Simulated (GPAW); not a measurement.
# Bands by layer and vacuum level of monolayer GaS

Aim: the bands that angle-resolved photoemission would see on monolayer GaS, and the vacuum level.

Main program and level: GPAW 26.7.0; DFT, PBE, PAW datasets of GPAW, plane waves, scalar-relativistic.

### 1. The structure

Symmetry: P6_3/mmc, No. 194, hexagonal system. The conventional cell has a = 3.585 Å, b = 3.585 Å, c = 15.500 Å, α = 90.00°, β = 90.00°, γ = 120.00°. Ga has 3 S at 2.34 Å and 1 Ga at 2.48 Å nearest. Nearest to S lie 3 Ga at 2.34 Å. Farther neighbours and most contacts between anions are not listed.

Coordinates:

```xyz
8
Lattice="3.5850 0.0000 0.0000 -1.7925 3.1047 0.0000 0.0000 0.0000 15.5000" Properties=species:S:1:pos:R:3 pbc="T T T"
Ga    1.7925    1.0349   12.8650
Ga    0.0000    2.0698    5.1150
Ga    1.7925    1.0349   10.3850
Ga    0.0000    2.0698    2.6350
S     1.7925    1.0349    6.2000
S     0.0000    2.0698   13.9500
S     1.7925    1.0349    1.5500
S     0.0000    2.0698    9.3000
```

### 2. The crystal that the slab is cut from

The crystal itself, as given and without relaxation, is the reference for what the surface changes.

File run.py:

```python
import json
import numpy as np
from ase import Atoms
from ase.parallel import paropen
from gpaw import GPAW, PW, FermiDirac, Mixer, MixerDif, setup_paths

atoms = Atoms(['Ga', 'Ga', 'Ga', 'Ga', 'S', 'S', 'S', 'S'],
              cell=[[3.585, 0.0, 0.0], [-1.7925, 3.104701, 0.0], [0.0, 0.0, 15.5]],
              scaled_positions=[[0.666667, 0.333333, 0.83], [0.333333, 0.666667, 0.33], [0.666667, 0.333333, 0.67], [0.333333, 0.666667, 0.17], [0.666667, 0.333333, 0.4], [0.333333, 0.666667, 0.9], [0.666667, 0.333333, 0.1], [0.333333, 0.666667, 0.6]],
              pbc=(True, True, True))
params = dict(mode=PW(420),
              xc='PBE',
              kpts={'size': (12, 12, 2), 'gamma': True},
              occupations=FermiDirac(0.02),
              nbands=-12,
              maxiter=200,
              txt='gs.txt')
atoms.calc = calc = GPAW(**params)
atoms.get_potential_energy()
ef = calc.get_fermi_level()
nk, ns = len(calc.get_ibz_k_points()), calc.get_number_of_spins()
out = dict(free=atoms.get_potential_energy(force_consistent=True), ef=ef, nel=calc.get_number_of_electrons(), cell=atoms.cell[:], frac=atoms.get_scaled_positions(wrap=False),
           eig=[[calc.get_eigenvalues(k, s) for k in range(nk)] for s in range(ns)], forces=atoms.get_forces(apply_constraint=False))
out['site_potential'] = calc.get_atomic_electrostatic_potentials()
dense = calc.fixed_density(kpts={'size': (12, 12, 2), 'gamma': True}, txt='dos.txt')
out['eig_dense'] = [[dense.get_eigenvalues(k, s) for k in range(len(dense.get_ibz_k_points()))] for s in range(ns)]
dos = dense.dos(shift_fermi_level=False)
e = ef + np.arange(-30, 12, 0.05)
out['e'], out['dos'] = e - ef, dos.raw_dos(e, width=0.1)
with paropen('out.json', 'w') as f:
    json.dump(out, f, default=lambda a: a.tolist())
```

Launch:

```bash
$ OMP_NUM_THREADS=1 mpirun -n 4 gpaw python run.py > run.log
```

Numbers of over 12 decimals in the logs are rounded to 6 here.

The log of the run:

```text
__  _  _
 | _ |_)|_||  |
 |__||  | ||/\| - 26.7.0

units:  Angstrom and eV
cores:  4
OpenMP: True

Versions:

Paths:

Git-hashes:

OMP_NUM_THREADS: 1

Environment variables:
  GPAW_CPUPY:          False
  GPAW_DEBUG:          False
  GPAW_MPI_BACKEND:    cgpaw
  GPAW_MPI_OPTIONS:    None
  GPAW_NO_C_EXTENSION: False
  GPAW_NO_GPU_MPI:     False
  GPAW_TRACE:          False
  GPAW_USE_GPUS:       False

Input parameters:
  mode=PW(ecut=420.0),
  kpts=MonkhorstPack(size=(12, 12, 2), gamma=True),
  maxiter=200,
  nbands=-12,
  occupations=Occupations(name='fermi-dirac', width=0.02, fixmagmom=False),
  xc=XC(name='PBE')

Diagonalizing LCAO Hamiltonian
Converting LCAO to pw mode

        S

           Ga

        S  Ga

        Ga S

        Ga

           S

Atoms  # Å, Bohr magnetons
|   | symbol |         x |        y |         z |    initial magnetic moments |
|---|--------|-----------|----------|-----------|-----------------------------|
| 0 |     Ga |  1.792502 | 1.034899 | 12.865000 | ( 0.0000,  0.0000,  0.0000) |
| 1 |     Ga | -0.000002 | 2.069802 |  5.115000 | ( 0.0000,  0.0000,  0.0000) |
| 2 |     Ga |  1.792502 | 1.034899 | 10.385000 | ( 0.0000,  0.0000,  0.0000) |
| 3 |     Ga | -0.000002 | 2.069802 |  2.635000 | ( 0.0000,  0.0000,  0.0000) |
| 4 |      S |  1.792502 | 1.034899 |  6.200000 | ( 0.0000,  0.0000,  0.0000) |
| 5 |      S | -0.000002 | 2.069802 | 13.950000 | ( 0.0000,  0.0000,  0.0000) |
| 6 |      S |  1.792502 | 1.034899 |  1.550000 | ( 0.0000,  0.0000,  0.0000) |
| 7 |      S | -0.000002 | 2.069802 |  9.300000 | ( 0.0000,  0.0000,  0.0000) |

Unit cell  # Å
| periodic |         x |        y |         z |   lengths |     angles |
|----------|-----------|----------|-----------|-----------|------------|
|      yes |  3.585000 | 0.000000 |  0.000000 |  3.585000 |  90.000000 |
|      yes | -1.792500 | 3.104701 |  0.000000 |  3.585000 |  90.000000 |
|      yes |  0.000000 | 0.000000 | 15.500000 | 15.500000 | 120.000001 |

Number of symmetries: 2
Symmetry operations  # r_c * U_cc + t_c -> r_c
|   | kind |            matrix            |
|---|------|------------------------------|
| 0 |  E   |  1, 0, 0,  0, 1, 0,  0, 0, 1 |
| 1 |  i   | -1, 0, 0,  0,-1, 0,  0, 0,-1 |

BZ-sampling:
  Number of BZ points: 288
  Number of IBZ points: 148

  Monkhorst-Pack size: [12, 12, 2]
  Monkhorst-Pack shift: [0.041667, 0.041667, 0.25]

K-points  # in reciprocal-cell coordinates
|     |                                coordinates |     weight |
|-----|--------------------------------------------|------------|
|   0 | ( -0.00000000,  -0.00000000,   0.00000000) | 0.00347222 |
|   1 | ( -0.00000000,  -0.00000000,   0.50000000) | 0.00347222 |
|   2 | ( -0.00000000,   0.08333333,   0.00000000) | 0.00694444 |
|   3 | ( -0.00000000,   0.08333333,   0.50000000) | 0.00694444 |
|   4 | ( -0.00000000,   0.16666667,   0.00000000) | 0.00694444 |
|   5 | ( -0.00000000,   0.16666667,   0.50000000) | 0.00694444 |
|   6 | ( -0.00000000,   0.25000000,   0.00000000) | 0.00694444 |
|   7 | ( -0.00000000,   0.25000000,   0.50000000) | 0.00694444 |
|   8 | ( -0.00000000,   0.33333333,   0.00000000) | 0.00694444 |
|   9 | ( -0.00000000,   0.33333333,   0.50000000) | 0.00694444 |
| ... |                                            |            |
| 147 | (  0.50000000,   0.50000000,   0.50000000) | 0.00347222 |

Plane wave coefficients: 3420
Cutoff: 420.0 eV

Spin-components: 1 (collinear spins)
Bands:           30
Projectors:      40
Spin-degeneracy: 2
Datatype:        complex128

  Storage: CPU
  Wave functions: 236_776_320 bytes (59_194_080 per core)
  Projectors: 213_098_688 bytes (53_274_672 per core)

Parallelization:
  kpt:    4
  domain: 1
  band:   1

Density:
  Valence electrons: 36.0
  Components: 1
  Grid points: [18 18 75]
  Charge: 0.0  # |e|

Potential:
  Grid points: [18 18 75]

species:
  Ga:
    name:    Gallium
    Z:       31.0
    valence: 3
    core:    28
    charge:  0.0  # [|e|]
    file:    Ga.PBE.gz
    compensation charges:
      type: gauss
      rc: 0.37  # [Å]
      lmax: 2
    cutoffs:
      filter: 2.06  # [Å]
      core: 4.17  # [Å]
    projectors
    | kind |    occ | energy [eV] | rcut [Å] |
    |------|--------|-------------|----------|
    |   4s |  2.000 |      -8.945 |    1.164 |
    |   4p |  1.000 |      -2.580 |    1.164 |
    |    s |        |      18.266 |    1.164 |
    |    p |        |      24.631 |    1.164 |
    |    d |        |       0.000 |    1.164 |

    Using partial waves for Ga as LCAO basis

  S:
    name:    Sulfur
    Z:       16.0
    valence: 6
    core:    10
    charge:  0.0  # [|e|]
    file:    S.PBE.gz
    compensation charges:
      type: gauss
      rc: 0.24  # [Å]
      lmax: 2
    cutoffs:
      filter: 1.77  # [Å]
      core: 1.66  # [Å]
    projectors
    | kind |    occ | energy [eV] | rcut [Å] |
    |------|--------|-------------|----------|
    |   3s |  2.000 |     -17.254 |    0.974 |
    |   3p |  4.000 |      -7.008 |    0.979 |
    |    s |        |       9.957 |    0.974 |
    |    p |        |      20.203 |    0.979 |
    |    d |        |       0.000 |    0.900 |

    Using partial waves for S as LCAO basis

Reference energy: -254969.165706  # eV

eigensolver:
  PPCG
  Converge bands: occupied
  niter=2

density mixing:
  MSR1-Mixer
  Pratt-step length: 0.05
  Maximum mixing coefficient: 0.75
  Old densities: 10
  SVD Regularization: 0.005
  Good broyden scale: 1.0
  Trust region scale: 1.0
  Backstep threshold: 4.0
  History deletion threshold: 6.0
  Fourier metric: weight=20.0, sigma=0.015

occupation numbers:
  Fermi-Dirac:
    width: 0.0200  # eV

poisson solver:
  ecut: 3360.0  # eV

xc functional:
  name: PBE with 2 nearest neighbor stencil

Initialization done in: 2.651 s

convergence criteria:
- Maximum [total energy] change in last 3 cyles: 0.0005 eV / valence electron
- Maximum integral of absolute [dens]ity change: 0.0001 electrons / valence electron
- Maximum integral of absolute [eigenst]ate change: 4e-08 eV^2 / valence electron
maximum number of iterations: 200

SCF iterations
|iter     |     time |      energy | eigst |  dens |
|---------|----------|-------------|-------|-------|
|iter:   1|       0s |  -33.715076 | -0.21 |       |
|iter:   2|       8s |  -33.591401 | -1.83 | -0.91 |
|iter:   3|      16s |  -33.157516 | -1.58 | -0.96 |
|iter:   4|      24s |  -33.046710 | -2.08 | -1.34 |
|iter:   5|      33s |  -33.041852 | -3.15 | -1.74 |
|iter:   6|      41s |  -33.038560c| -3.64 | -2.04 |
|iter:   7|      49s |  -33.038618c| -4.97 | -2.79 |
|iter:   8|      57s |  -33.038658c| -6.00 | -3.48 |
|iter:   9|      65s |  -33.038623c| -6.34 | -3.46 |
|iter:  10|      74s |  -33.038624c| -7.52c| -4.00c|

Converged in 10 steps
SCF loop duration: 81.849 s (8.185 s/step)
Energy contributions relative to reference atoms: (reference = -254969.165706)

Energy contributions:
  Kinetic:          81.187819
  Coulomb:         -72.717270
  Zero:              0.268909
  External:          0.000000
  Xc:              -41.778082
  Entropy:          -0.000000
  Spinorbit:         0.000000
  ----------------------------
  Free energy:     -33.038624
  Extrapolated:    -33.038624

dipole moment: (-0.000052, -0.000090, -0.000449)  # |e|*Ang

Fermi level: 5.074
Eigenvalues  # (at kpt = [-0.000, -0.000, 0.000])
| band index |      eig [eV] | occ [0-2] |
|------------|---------------|-----------|
|          0 |        -9.766 |     2.000 |
|        ... |               |           |
|         10 |         2.934 |     2.000 |
|         11 |         2.934 |     2.000 |
|         12 |         2.956 |     2.000 |
|         13 |         2.956 |     2.000 |
|         14 |         3.046 |     2.000 |
|         15 |         3.046 |     2.000 |
|         16 |         3.046 |     2.000 |
|         17 |         4.504 |     2.000 |
|         18 |         6.169 |     0.000 |
|         19 |         6.862 |     0.000 |
|         20 |         7.347 |     0.000 |
|         21 |         7.556 |     0.000 |
|         22 |         9.157 |     0.000 |
|         23 |         9.157 |     0.000 |
|         24 |         9.275 |     0.000 |
|         25 |         9.275 |     0.000 |
|        ... |               |           |
|         29 |        10.456 |     0.000 |

Gap: 1.567 eV
Transition (v -> c):
  (s=0, k=0, n=17, [-0.00, -0.00, 0.00]) -> (s=0, k=146, n=18, [0.50, 0.50, 0.00])
Direct/indirect transitions are different
Direct gap: 1.665 eV
Transition at: (s=0, k=0, n=17, [-0.00, -0.00, 0.00])

Forces  # eV/Ang
|        x |        y |        z |
|----------|----------|----------|
| -0.00003 |  0.00001 | -0.39361 |  # Ga   0
|  0.00003 | -0.00001 | -0.39356 |  # Ga   1
| -0.00003 |  0.00001 |  0.39356 |  # Ga   2
|  0.00003 | -0.00001 |  0.39361 |  # Ga   3
| -0.00003 |  0.00001 |  0.24304 |  # S    4
|  0.00003 | -0.00001 |  0.24013 |  # S    5
| -0.00003 |  0.00001 | -0.24013 |  # S    6
|  0.00003 | -0.00001 | -0.24304 |  # S    7

Force computation time: 0.809  # s
```

It took 2.2 min on 4 MPI ranks of Arm Neoverse V1, shared host.

This step gave:

| Item | Value |
| --- | --- |
| free energy | -33.04 eV |
| Fermi energy | 5.074 eV |
| gap on the k-mesh | 1.567 eV |

The DOS has structure finer than the step of the table below, so its rows give means over 0.5 eV, whole bins alone (the curve runs from -15.4 to 4.67 eV). Peaks (eV: height): -12.63: 9.18, -6.53: 8.71, -4.13: 7.76, -2.93: 8.96, -2.43: 8.89, 2.87: 6.52, 4.37: 7.56.

Table of DOS by E, zero at the valence-band maximum; means over each step:

E (eV), DOS (states/eV/cell) and a bar:
```
    -15.0       0.00 
    -14.5       0.07 
    -14.0       1.90 #######
    -13.5       3.46 #############
    -13.0       5.51 #####################
    -12.5       5.05 ####################
    -12.0       0.01 
    -11.5       0.00 
    -11.0       0.00 
    -10.5       0.00 
    -10.0       0.00 
     -9.5       0.00 
     -9.0       0.00 
     -8.5       0.00 
     -8.0       0.00 
     -7.5       2.11 ########
     -7.0       3.08 ############
     -6.5       5.96 #######################
     -6.0       1.53 ######
     -5.5       0.88 ###
     -5.0       0.99 ####
     -4.5       3.66 ##############
     -4.0       5.35 #####################
     -3.5       4.94 ###################
     -3.0       7.41 #############################
     -2.5       7.71 ##############################
     -2.0       5.08 ####################
     -1.5       3.31 #############
     -1.0       2.47 ##########
     -0.5       1.27 #####
      0.0       0.23 #
      0.5       0.00 
      1.0       0.00 
      1.5       0.28 #
      2.0       2.96 ############
      2.5       5.14 ####################
      3.0       5.96 #######################
      3.5       1.67 #######
      4.0       3.14 ############
```

(Continued in part 2 of 4.)

[Logs are printed without paths, hosts, clocks, repeated set-up lines and the standing remarks that a program may print on its own settings, such as how far it seeks lower states.]

[Hosts, paths, dates, database ids (printed as entryN), source tags and the programs' standing remarks are cut or masked in the printed files.]

[Maps of the electrostatic potential energy from the unnamed code leave out the sawtooth potential of an applied field or a dipole correction, so their vacuum need not be flat; work functions include it.]
